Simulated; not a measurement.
# CaF2 (Fluorite, Fm-3m): zone-centre modes under pressure

Aim: how do the optical modes of CaF2 (Fluorite, Fm-3m) move with volume?

Calculated with an electronic-structure code; DFT LDA, scalar-relativistic, plane waves, PAW; PAW set soft_1.

### Step 1. Set-up

It takes space group Fm-3m (No. 225, cubic). The conventional cell has a = 5.462 Å, b = 5.462 Å, c = 5.462 Å, α = 90.00°, β = 90.00°, γ = 90.00°. Nearest to F lie 4 Ca at 2.37 Å. Ca has 8 F at 2.37 Å nearest. Farther neighbours and most contacts between anions are not listed.

### Step 2. Bringing the structure to rest

The cell and atoms are relaxed, since residual forces and stress would shift the frequencies.

input.yaml reads:

```yaml
crystal:
  lattice:
    - [0.0, 2.731, 2.731]
    - [2.731, 0.0, 2.731]
    - [2.731, 2.731, 0.0]
  atoms:
    - { symbol: F, position: [0.25, 0.25, 0.25] }
    - { symbol: F, position: [0.75, 0.75, 0.75] }
    - { symbol: Ca, position: [0.0, 0.0, 0.0] }
kpoints:
  mp_grid: { grid: [8, 8, 8] }
hamiltonian:
  xc: lda
  pseudopotentials: { kind: paw, paw: { folder: soft_1 }, xc_functional: pbe }
scf:
  occupations: { method: gaussian, width: 0.02 }
output:
  forces: true
  stress: true
  eigenvalues: true
  write_density: true
  write_potential: true
  elf: true
  volumetric_format: npy
relax:
  adjacent_minimum: "off"
  f_tol: 0.005
  max_steps: 80
  cell: { stress_tol: 0.05 }
```

On the command line:

```console
dft run input.yaml --threads 4 --pin off --max-ram 10240MiB --backend cpu --events-out ev --progress --plain --runs-dir out
```

Numbers of over 12 decimals in the logs are rounded to 6 here.

The program printed:

```text
Engine: dft, aarch64-unknown-linux-gnu
Pseudopotentials: kind: paw
Pseudopotential: F, paw, valence charge 7, recommended cutoff 420 eV (normal), soft_1/F.paw
Pseudopotential: Ca, paw, valence charge 10, recommended cutoff 420 eV (normal), soft_1/Ca.paw
Functional definition: SPW92
  exchange = slater_x
  correlation = pw_c
Crystal: 3 atoms, lattice volume = 40.738 Å³
Basis set: ecut = 420 eV, 821 PW (Γ)
Bands: 16, of which v1, the nominal top of the filled ones, is band 12 counted from 1 (11 counted from 0)
Symmetry: 48 space group operations
Space group: Fm-3m (ITA 225), of the structure as read, at distance tolerance 3.4e-5 Å
k-points: 29 of 512
Non-local potential: F, projectors of the file, l = 0: 2, l = 1: 2, l = 2: 1
Non-local potential: Ca, projectors of the file, l = 0: 3, l = 1: 2, l = 2: 2
PAW form: soft (Blöchl's): semilocal exchange-correlation on the pseudo side does not see the compensation charge
PAW frozen core: F, regenerated for the run's functional, and the local potential with it (the file was generated under x = pbe(κ = 0.804, μ = 0.219515), c = pbe(β = 0.066725))
PAW frozen core: Ca, regenerated for the run's functional, and the local potential with it (the file was generated under x = pbe(κ = 0.804, μ = 0.219515), c = pbe(β = 0.066725))
PAW one-centre angular grid: F, 110 points (default); XC on 64 Gauss nodes
PAW one-centre angular grid: Ca, 110 points (default); XC on 64 Gauss nodes
Initial density: superposition of atomic densities (chi_scale 0.1, normalization cell, long waves kept (reshape's long-wave potential 0.00 eV rms))
Initial wavefunctions: pseudopotential atomic-orbital guess
Functional: x = slater, c = lda
SCF iter   1: F=—  HF=-3370.083689 eV  |F-HF|=—  |Δ(HF+E_count)|=         —  Δρ=1.79e-1  dr2=1.23e1  ethr=3.10e-3  ⟨swp⟩=6.4  Hψ=2934  notcnv=0
preconditioner: auto → none  [insulator: Δε(μ)=3.983 eV  Ē_g=15.540 eV  σ=0.020 eV  W_gap=1.00  n_scr=14 (ndim 8)  ℏωp=27.3 eV  f_vac=0.000  D(μ)=0.00/eV (n_scr^D=0)  ε∞_Penn≈4.1]
SCF iter   2: F=—  HF=-3366.688720 eV  |F-HF|=—  |Δ(HF+E_count)|=    3.39e0  Δρ=4.38e-2  dr2=4.16e-1  ethr=3.10e-3  ⟨swp⟩=3.9  Hψ=1337  notcnv=0
SCF iter   3: F=—  HF=-3366.593304 eV  |F-HF|=—  |Δ(HF+E_count)|=   9.54e-2  Δρ=1.06e-2  dr2=2.67e-2  ethr=1.73e-3  ⟨swp⟩=2.1  Hψ=764  notcnv=0
SCF iter   4: F=—  HF=-3366.600295 eV  |F-HF|=—  |Δ(HF+E_count)|=   6.99e-3  Δρ=1.59e-3  dr2=9.69e-4  ethr=1.11e-4  ⟨swp⟩=3.0  Hψ=901  notcnv=0
SCF iter   5: F=—  HF=-3366.600595 eV  |F-HF|=—  |Δ(HF+E_count)|=   2.99e-4  Δρ=2.95e-4  dr2=2.40e-5  ethr=4.04e-6  ⟨swp⟩=2.1  Hψ=930  notcnv=0
SCF iter   6: F=—  HF=-3366.600589 eV  |F-HF|=—  |Δ(HF+E_count)|=   6.04e-6  Δρ=3.20e-5  dr2=2.43e-7  ethr=9.98e-8  ⟨swp⟩=2.0  Hψ=807  notcnv=0
SCF iter   7: F=-3366.600589 eV  HF=-3366.600589 eV  |F-HF|=7.23e-9  |Δ(HF+E_count)|=   6.03e-8  Δρ=3.75e-6  dr2=7.92e-9  ethr=4.17e-10  ⟨swp⟩=8.4  Hψ=3235  notcnv=0
SCF 1 converged in 7 iterations: F = -3366.600589 eV  dr2 = 7.92e-9
  greatest PAW one-centre occupation: 0.996 electrons in one spin orbital (limit 2), on the Ca atom at site 2 (counted from 0), in its partial waves of l = 0
relax step   1: F+E_penalty+E_count = -3366.60058861 eV  Δ(F+E_penalty+E_count) = +0.000e0 eV  max|allowed force component| = 8.481e-18 eV/Å  Δτ_max = 0.0000 Å  P = -6.478 GPa  Ω = 40.738 Å³  (7 SCF iters, dr2 threshold 1.00e-7 eV, accepted)
Crystal: 3 atoms, lattice volume = 38.184 Å³
Basis set: ecut = 420 eV, 725 PW (Γ)
Initial density: handed on by an earlier stage of this run
Initial wavefunctions: those handed on with the density
iter 1 solved again at ethr=5.97e-5 eV; its pass at ethr=3.10e-3 eV (dr2=1.43e-2 eV) is discarded
SCF iter   1: F=—  HF=-3366.675612 eV  |F-HF|=—  |Δ(HF+E_count)|=         —  Δρ=4.82e-3  dr2=1.45e-2  ethr=5.97e-5  ⟨swp⟩=1.1  Hψ=2887  notcnv=0
preconditioner: auto → none  [insulator: Δε(μ)=7.235 eV  Ē_g=18.392 eV  σ=0.020 eV  W_gap=1.00  n_scr=14 (ndim 8)  ℏωp=28.2 eV  f_vac=0.088  D(μ)=0.00/eV (n_scr^D=0)  ε∞_Penn≈3.3]
SCF iter   2: F=—  HF=-3366.670103 eV  |F-HF|=—  |Δ(HF+E_count)|=   5.51e-3  Δρ=3.87e-3  dr2=2.86e-3  ethr=5.97e-5  ⟨swp⟩=2.8  Hψ=873  notcnv=0
SCF iter   3: F=—  HF=-3366.669448 eV  |F-HF|=—  |Δ(HF+E_count)|=   6.56e-4  Δρ=1.21e-3  dr2=5.36e-4  ethr=1.19e-5  ⟨swp⟩=2.0  Hψ=895  notcnv=0
SCF iter   4: F=—  HF=-3366.669308 eV  |F-HF|=—  |Δ(HF+E_count)|=   1.39e-4  Δρ=3.12e-4  dr2=2.08e-5  ethr=2.23e-6  ⟨swp⟩=2.0  Hψ=743  notcnv=0
SCF iter   5: F=—  HF=-3366.669311 eV  |F-HF|=—  |Δ(HF+E_count)|=   2.27e-6  Δρ=3.60e-5  dr2=2.26e-7  ethr=1.25e-9  ⟨swp⟩=8.0  Hψ=3435  notcnv=0
SCF iter   6: F=-3366.669311 eV  HF=-3366.669311 eV  |F-HF|=2.53e-9  |Δ(HF+E_count)|=   1.18e-7  Δρ=2.92e-6  dr2=2.89e-9  ethr=9.44e-10  ⟨swp⟩=5.8  Hψ=2672  notcnv=0
SCF 2 converged in 6 iterations: F = -3366.669311 eV  dr2 = 2.89e-9
relax step   2: F+E_penalty+E_count = -3366.66931082 eV  Δ(F+E_penalty+E_count) = -6.872e-2 eV  max|allowed force component| = 2.853e-17 eV/Å  Δτ_max = 0.0000 Å  P = -0.798 GPa  Ω = 38.184 Å³  energy of the carried Pulay correction = +8.255e-3 eV  (6 SCF iters, dr2 threshold 3.00e-7 eV, accepted)
Crystal: 3 atoms, lattice volume = 37.851 Å³
iter 1 solved again at ethr=1.06e-6 eV; its pass at ethr=3.10e-3 eV (dr2=2.55e-4 eV) is discarded
SCF iter   1: F=—  HF=-3366.671281 eV  |F-HF|=—  |Δ(HF+E_count)|=         —  Δρ=6.37e-4  dr2=2.57e-4  ethr=1.06e-6  ⟨swp⟩=2.1  Hψ=2850  notcnv=0
preconditioner: auto → none  [insulator: Δε(μ)=7.354 eV  Ē_g=18.523 eV  σ=0.020 eV  W_gap=1.00  n_scr=14 (ndim 8)  ℏωp=28.3 eV  f_vac=0.092  D(μ)=0.00/eV (n_scr^D=0)  ε∞_Penn≈3.3]
SCF iter   2: F=—  HF=-3366.671181 eV  |F-HF|=—  |Δ(HF+E_count)|=   1.00e-4  Δρ=4.95e-4  dr2=4.79e-5  ethr=1.06e-6  ⟨swp⟩=2.0  Hψ=891  notcnv=0
SCF iter   3: F=—  HF=-3366.671170 eV  |F-HF|=—  |Δ(HF+E_count)|=   1.02e-5  Δρ=1.76e-4  dr2=1.05e-5  ethr=2.00e-7  ⟨swp⟩=2.0  Hψ=783  notcnv=0
SCF iter   4: F=—  HF=-3366.671168 eV  |F-HF|=—  |Δ(HF+E_count)|=   2.73e-6  Δρ=4.41e-5  dr2=4.21e-7  ethr=4.37e-8  ⟨swp⟩=2.0  Hψ=631  notcnv=0
SCF iter   5: F=-3366.671168 eV  HF=-3366.671168 eV  |F-HF|=2.34e-9  |Δ(HF+E_count)|=   8.68e-9  Δρ=4.99e-6  dr2=4.65e-9  ethr=1.25e-9  ⟨swp⟩=8.4  Hψ=3000  notcnv=0
SCF 3 converged in 5 iterations: F = -3366.671168 eV  dr2 = 4.65e-9
relax step   3: F+E_penalty+E_count = -3366.67116772 eV  Δ(F+E_penalty+E_count) = -1.857e-3 eV  max|allowed force component| = 2.621e-17 eV/Å  Δτ_max = 0.0000 Å  P = +0.094 GPa  Ω = 37.851 Å³  energy of the carried Pulay correction = +9.372e-3 eV  (5 SCF iters, dr2 threshold 3.00e-7 eV, accepted)
[...]
relax step   4: F+E_penalty+E_count = -3366.67106057 eV  Δ(F+E_penalty+E_count) = +1.072e-4 eV  max|allowed force component| = 3.624e-17 eV/Å  Δτ_max = 0.0000 Å  P = -0.001 GPa  Ω = 37.886 Å³  energy of the carried Pulay correction = +9.255e-3 eV  (4 SCF iters, dr2 threshold 2.21e-8 eV, accepted)
[...]
relax step   5: F+E_penalty+E_count = -3366.66516117 eV  Δ(F+E_penalty+E_count) = +5.899e-3 eV  max|allowed force component| = 2.082e-17 eV/Å  Δτ_max = 0.0000 Å  P = -0.343 GPa  Ω = 37.886 Å³  stress off target by 3.43e-1 GPa  SCF on the basis re-selected at this cell (its energy is not comparable with the rows above)  (6 SCF iters)
[...]
relax step   6: F+E_penalty+E_count = -3366.66570481 eV  Δ(F+E_penalty+E_count) = -5.436e-4 eV  max|allowed force component| = 4.009e-17 eV/Å  Δτ_max = 0.0000 Å  P = +0.004 GPa  Ω = 37.760 Å³  energy of the carried Pulay correction = +4.104e-4 eV  (4 SCF iters, dr2 threshold 2.95e-7 eV, accepted)
iter 1 solved again at ethr=8.85e-7 eV; its pass at ethr=3.10e-3 eV (dr2=2.13e-4 eV) is discarded
SCF iter   1: F=—  HF=-3366.665323 eV  |F-HF|=—  |Δ(HF+E_count)|=         —  Δρ=2.85e-5  dr2=7.75e-8  ethr=8.85e-7  ⟨swp⟩=2.2  Hψ=3951  notcnv=0
eigensolver tolerance schedule: the retry pair's looser diagonalisation over-reported the residual by 2741.42 of it (diagonalisation noise at 3.61 of the residual, at the tolerance the schedule requests for it); recorded, not acted on — ethr = c·dr2/N_el stays at c = 1.0e-1
preconditioner: auto → none  [insulator: Δε(μ)=7.379 eV  Ē_g=18.548 eV  σ=0.020 eV  W_gap=1.00  n_scr=14 (ndim 8)  ℏωp=28.3 eV  f_vac=0.092  D(μ)=0.00/eV (n_scr^D=0)  ε∞_Penn≈3.3]
SCF iter   2: F=—  HF=-3366.665324 eV  |F-HF|=—  |Δ(HF+E_count)|=   1.03e-6  Δρ=1.21e-5  dr2=1.90e-8  ethr=3.23e-10  ⟨swp⟩=2.4  Hψ=846  notcnv=0
SCF iter   3: F=—  HF=-3366.665324 eV  |F-HF|=—  |Δ(HF+E_count)|=   1.52e-9  Δρ=5.26e-6  dr2=4.96e-9  ethr=7.92e-11  ⟨swp⟩=2.0  Hψ=629  notcnv=0
SCF iter   4: F=—  HF=-3366.665324 eV  |F-HF|=—  |Δ(HF+E_count)|=   1.40e-9  Δρ=1.14e-6  dr2=2.91e-10  ethr=2.06e-11  ⟨swp⟩=2.0  Hψ=783  notcnv=0
SCF iter   5: F=-3366.665324 eV  HF=-3366.665324 eV  |F-HF|=4.55e-13  |Δ(HF+E_count)|=  6.50e-11  Δρ=2.17e-7  dr2=5.82e-12  ethr=1.00e-12  ⟨swp⟩=4.0  Hψ=2212  notcnv=0
SCF 7 converged in 5 iterations: F = -3366.665324 eV  dr2 = 5.82e-12
relax step   7: F+E_penalty+E_count = -3366.66532405 eV  Δ(F+E_penalty+E_count) = +3.808e-4 eV  max|allowed force component| = 3.932e-17 eV/Å  Δτ_max = 0.0000 Å  P = -0.009 GPa  Ω = 37.760 Å³  stress off target by 8.85e-3 GPa  SCF on the basis re-selected at this cell (its energy is not comparable with the rows above)  (5 SCF iters)
basis re-selected at this cell: Δ(F+E_penalty+E_count) = +3.808e-4 eV, ΔP = -0.013 GPa vs the last step (what re-selecting the basis moved, of the pressure what is left beyond the Pulay correction that the steps carried, after the strain that the cell walked since its last selection, with what the two solves' SCF thresholds leave and, on support functions, any second-order correction that the steps lacked; it is no m [...]
SCF converged after 5 iterations
Free energy (F): -3366.665324 eV
Harris-Foulkes:  -3366.665324 eV  (|F-HF|=4.55e-13)
Internal energy: -3366.665324 eV  (E = F + TS)
E sigma→0 (E₀):  -3366.665324 eV
Fermi energy:    7.353778 eV
--- Per-component energies (eV) ---
  E_band       = -173.708034
  E_kinetic    = 650.170017
  E_local      = -1737.758397  (includes V_loc(G=0)·N_el)
  E_nonlocal   = 272.366246
  E_hartree    = 609.317918
  E_xc         = -278.946263
  E_vxc        = -355.805439  (∫ρ·V_xc dr)
  E_paw        = -1207.081408  (= ΣΔE_a)
  E_vpaw       = -221.317699  (= ΣTr[D̂ρ^β])
  E_aug_tail   = 0.001427  (compensation charges beyond the density's cutoff)
  E_ewald      = -1675.244535
  E_core_change = 0.509669  (= ΣΔE_core)
  E_smearing   = -0.000000  (= −TS)
  E_closure    = -0.000000  (closes the sum)
  Σ components = -3366.665324   (vs F -3366.665324, Δ=0.00e0)
--- Forces (eV/Å), atoms counted from 1 ---
  atom   1  F     -0.00000000     0.00000000    -0.00000000
  atom   2  F      0.00000000     0.00000000    -0.00000000
  atom   3  Ca    -0.00000000     0.00000000    -0.00000000
  max |Σ_I F_I| component: 2.20e-17 eV/Å
--- Stress (GPa, compression-positive) ---
       -0.008849      -0.000000      -0.000000
       -0.000000      -0.008849      -0.000000
       -0.000000      -0.000000      -0.008849
  P = ⅓ Tr σ = -0.0088 GPa (-0.088 kbar)
--- Band table (eV; the first three rows and the last of 29) ---
  k-point 0: bands = [... 8 lower, 1.2480, 3.3924, 3.3924, 3.3924, 11.0432, 12.9857, 12.9857, 15.4658]
  k-point 1: bands = [... 8 lower, 1.4060, 3.1872, 3.3106, 3.3106, 11.4616, 13.0275, 13.0275, 15.2935]
  k-point 2: bands = [... 8 lower, 1.7776, 2.7606, 3.1069, 3.1069, 12.3835, 13.1244, 13.1244, 15.0115]
  k-point 28: bands = [... 8 lower, 2.5204, 2.5204, 3.3390, 3.5610, 12.1030, 13.6812, 13.9825, 13.9825]
--- Relaxed structure (5 steps of the walk, 5 accepted, 2 SCFs on fresh bases) ---
  F+E_penalty+E_count = -3366.66532405 eV   max|allowed force component| = 3.932e-17 eV/Å   (the final SCF, on the basis selected at the relaxed cell)
  cell:  # Å, volume = 37.7599 Å³
    - [0, 2.662769, 2.662769]
    - [2.662769, 0, 2.662769]
    - [2.662769, 2.662769, 0]
  atoms:
    - { symbol: F, position: [0.250000, 0.250000, 0.250000] }
    - { symbol: F, position: [0.750000, 0.750000, 0.750000] }
    - { symbol: Ca, position: [0, 0, 0] }
```

It took 3.4 s on 4 threads of Arm Neoverse V1, shared host; peak memory 0.29 GiB.

Step by step:

| step | energy less that of the first step (eV) | largest force component (eV/Å) | pressure (GPa) | volume (Å³) |
| --- | --- | --- | --- | --- |
| 1 | 0.0000 | 0.0000 | -6.48 | 40.74 |
| 2 | -0.0687 | 0.0000 | -0.80 | 38.18 |
| 3 | -0.0706 | 0.0000 | 0.09 | 37.85 |
| 4 | -0.0705 | 0.0000 | 0.00 | 37.89 |
| 5* | -0.0646 | 0.0000 | -0.34 | 37.89 |
| 6 | -0.0651 | 0.0000 | 0.00 | 37.76 |
| 7* | -0.0647 | 0.0000 | -0.01 | 37.76 |

Relaxation steps marked * repeat the geometry before them on a plane-wave basis chosen anew for their cell, so energy and pressure can jump there.

The run keeps the 48 symmetry operations that it works with, so distortions that break them were not tested.

```
conventional cell, symmetrised  before  after  change
                         a (Å)   5.462  5.326  -2.5 %
                         b (Å)   5.462  5.326  -2.5 %
                         c (Å)   5.462  5.326  -2.5 %
              volume (Å³/atom)   13.58  12.59  -7.3 %
```

Final coordinates:

```cif
data_structure
_symmetry_space_group_name_H-M 'P 1'
_symmetry_Int_Tables_number 1
_cell_length_a 3.7657
_cell_length_b 3.7657
_cell_length_c 3.7657
_cell_angle_alpha 60.000
_cell_angle_beta 60.000
_cell_angle_gamma 60.000
_cell_volume 37.76
loop_
_atom_site_label
_atom_site_type_symbol
_atom_site_fract_x
_atom_site_fract_y
_atom_site_fract_z
_atom_site_occupancy
F1 F 0.25000 0.25000 0.25000 1
F2 F 0.75000 0.75000 0.75000 1
Ca3 Ca 0.00000 0.00000 0.00000 1
```

This step gave:

```yaml
pressure: -0.008849 GPa
gap_on_the_k_mesh: 7.379 eV
volume_per_atom: 12.59 Å³
```

Electrostatic potential energy in the ac plane of a cell with a along [110], b along [-110] and c along [001] of the cube at fractional y = 0.000, with atoms of F and Ca within 0.2 Å of it. With pseudopotentials it is smooth inside the atoms' cores, unlike the true potential.

Ten even steps from '_' (-48 eV) to '@' (11 eV), each cell a mean:
```
__..**%%@@@@@@%%**..____==%%@@@@@@@@%%==__
--++%%@@%%##%%@@%%++--==##%%@@####@@%%##==
%%%%@@%%--::==%%@@%%%%%%%%@@**::::**@@%%%%
@@@@@@##::..::##@@@@@@@@@@@@++....++@@@@@@
@@@@@@@@++==++@@@@@@@@@@@@@@##====##@@@@@@
@@@@@@@@@@@@@@@@@@@@@@@@@@@@@@@@@@@@@@@@@@
@@@@@@@@@@@@@@@@@@@@@@@@@@@@@@@@@@@@@@@@@@
@@@@@@@@@@@@@@@@@@@@@@@@@@@@@@@@@@@@@@@@@@
@@@@@@@@%%##%%@@@@@@@@@@@@@@@@####@@@@@@@@
@@@@@@%%--::==%%@@@@@@@@@@@@**::::**@@@@@@
@@@@@@##::..::##@@@@@@@@@@@@==....++@@@@@@
**##%%%%++--++%%%%##**##%%@@##====##@@%%**
..--##@@@@@@@@@@##--..::++%%@@@@@@@@%%++::
__..**%%@@@@@@%%++______--##@@@@@@@@##--__
```
Columns run along a (7.5 Å; values clipped at the 3rd and 97th percentile), rows up along c (5.3 Å), edges of the conventional cell, whose origin can differ from the input's. Atoms in or near the plane, at fractional coordinates: F at (0.25, 0.25), F at (0.75, 0.25), F at (0.25, 0.75), F at (0.75, 0.75), Ca at (0.00, 0.00), Ca at (0.50, 0.00).

Valence density in the ac plane of a cell with a along [110], b along [-110] and c along [001] of the cube at fractional y = 0.000, with atoms of F and Ca within 0.2 Å of it. It is the smooth field of the valence electrons, not physical close to the nuclei.

Ten even steps from '0' (0 e/Å³) to '9' (12 e/Å³), each cell a mean:
```
420000000243100000013
100001000111000110001
000036300000001551000
000059500000002882000
000023100000001330000
000000000000000000000
000000000000000000000
000000000000000000000
000001000000000110000
000036300000001551000
000059500000002882000
000023100000001331000
210000000122000000012
530000000354100000014
```
Columns run along a (7.5 Å), rows up along c (5.3 Å), edges of the conventional cell, whose origin can differ from the input's. Atoms in or near the plane, at fractional coordinates: F at (0.25, 0.25), F at (0.75, 0.25), F at (0.25, 0.75), F at (0.75, 0.75), Ca at (0.00, 0.00), Ca at (0.50, 0.00).

ELF in the ac plane of a cell with a along [110], b along [-110] and c along [001] of the cube at fractional y = 0.000, with atoms of F and Ca within 0.2 Å of it. It is the smooth field of the valence electrons, not physical close to the nuclei.

Ten even steps from '_' (0.00) to '@' (0.84), each cell a mean:
```
@@@@**..::--::..**@@@@@@%%--..----..--%%@@
@@##::--##%%##----##@@@@++::**%%%%++::++%%
--..::##@@%%@@##::::==--..==@@%%%%%%==..--
____==%%%%**%%%%--______..**@@####@@**..__
____--##@@@@@@##--______..++%%@@@@%%++..__
____..==**##**==..________--++****++::____
________......________________....________
______..::--::..__________..::----::..____
____::**%%%%%%**::______..==##%%%%##==..__
____==%%@@%%@@%%--______..**@@%%%%@@**..__
____--%%%%**%%%%--______..**@@####@@**..__
##==::**@@@@@@++..==##**::--%%@@@@%%--::**
@@%%==::++**++..==@@@@@@##::--****--::##@@
@@@@##......__..##@@@@@@@@--__....__==@@@@
```
Columns run along a (7.5 Å), rows up along c (5.3 Å), edges of the conventional cell, whose origin can differ from the input's. Atoms in or near the plane, at fractional coordinates: F at (0.25, 0.25), F at (0.75, 0.25), F at (0.25, 0.75), F at (0.75, 0.75), Ca at (0.00, 0.00), Ca at (0.50, 0.00).

In this step the volume went from 13.58 to 12.59 Å³/atom.

### Step 3. Tight relaxation

Phonons need small forces and stress, so the relaxation is finished with tight tolerances on 8×8×8 k points.

input.yaml, the sections that differ from step 2:

```yaml
crystal:
  lattice:
    - [0.0, 2.6627689205, 2.6627689205]
    - [2.6627689205, 0.0, 2.6627689205]
    - [2.6627689205, 2.6627689205, 0.0]
  atoms:
    - { symbol: F, position: [0.25, 0.25, 0.25] }
    - { symbol: F, position: [0.75, 0.75, 0.75] }
    - { symbol: Ca, position: [0.0, 0.0, 0.0] }
scf:
  occupations: { method: fixed }
output:
  forces: true
  stress: true
  eigenvalues: true
relax:
  adjacent_minimum: "off"
  f_tol: 0.001
  max_steps: 60
  cell: { stress_tol: 0.01 }
# kpoints, hamiltonian: as in step 2
```

The program printed:

```text
[...]
Crystal: 3 atoms, lattice volume = 37.760 Å³
Basis set: ecut = 420 eV, 725 PW (Γ)
Bands: 16, of which v1, the nominal top of the filled ones, is band 12 counted from 1 (11 counted from 0)
Symmetry: 48 space group operations
[...]
k-points: 29 of 512
[...]
--- Relaxed structure (1 steps of the walk, 1 accepted, 1 SCFs on fresh bases) ---
[...]
cell:  # Å, volume = 37.7599 Å³
    - [0.0, 2.6627689205, 2.6627689205]
    - [2.6627689205, 0.0, 2.6627689205]
    - [2.6627689205, 2.6627689205, 0.0]
  atoms:
    - { symbol: F, position: [0.25, 0.25, 0.25] }
    - { symbol: F, position: [0.75, 0.75, 0.75] }
    - { symbol: Ca, position: [0.0, 0.0, 0.0] }
[key lines of the parts left out:]
SCF converged after 6 iterations
Free energy (F): -3366.665324 eV
Fermi energy:    3.664293 eV
P = ⅓ Tr σ = -0.0088 GPa (-0.088 kbar)
```

The job ended after 1.1 s (4 threads; peak memory 0.28 GiB; 3.4 s of CPU time).

Little changed from the start: no atom moved by 0.005 Å and no cell edge by 0.1 %.

Numbers from this step:

```
pressure : -0.008845 GPa
```

The forces vanish by symmetry and the pressure is -0.009 GPa, within the tolerances set. The cell now holds 12.59 Å³/atom.

(Continued in part 2 of 3.)

[Logs are printed without paths, hosts, clocks, repeated set-up lines and the standing remarks that a program may print on its own settings, such as how far it seeks lower states.]

[Hosts, paths, dates, database ids (printed as entryN), source tags and the programs' standing remarks are cut or masked in the printed files.]
